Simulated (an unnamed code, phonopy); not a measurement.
```json
{"subject": "NaF (Villiaumite, Fm-3m): thermal expansion from first principles", "lattice_ang": [[0.0, 2.3146, 2.3146], [2.3146, 0.0, 2.3146], [2.3146, 2.3146, 0.0]], "atoms": [["Na", 0.0, 0.0, 0.0], ["F", 0.5, 0.5, 0.5]], "method": "DFT PBEsol, scalar-relativistic, plane waves, PAW", "program": "unnamed code and phonopy 4.10.0", "settings_of_one_run": "cutoff 487.2 eV, 12×12×12 k-mesh, fixed occupations, highest temperature 800 K, menu sort converge, 6×6×6 q-mesh", "cost": "7 runs, 2 h in all on 4 threads of Arm Neoverse N1, shared host (the runs of this entry)", "notes": "The program’s warnings: thermal expansion settings.", "results": {"settings_of_these_figures": "PBEsol, 487.2 eV, k 12×12×12, q 6×6×6", "volume_expansion_coefficient_at_298_k": "121.8 1e-6/K", "c_p_at_298_k": "24.26 J/mol-atom/K", "entropy_at_298_k": "27.46 J/mol-atom/K", "isothermal_bulk_modulus_at_298_k": "40.01 GPa", "grueneisen_parameter_at_298_k": "1.653", "volume_at_298_k": "12.89 Å³/atom", "principal_linear_expansion_coefficients_at_298_k": "40.59, 40.59, 40.59 1e-6/K"}}
```

[Logs are printed without paths, hosts, clocks, repeated set-up lines and the standing remarks that a program may print on its own settings, such as how far it seeks lower states.]

[Hosts, paths, dates, database ids (printed as entryN), source tags and the programs' standing remarks are cut or masked in the printed files.]

[A step with changed settings may run another functional than the one named; its input shows which.]
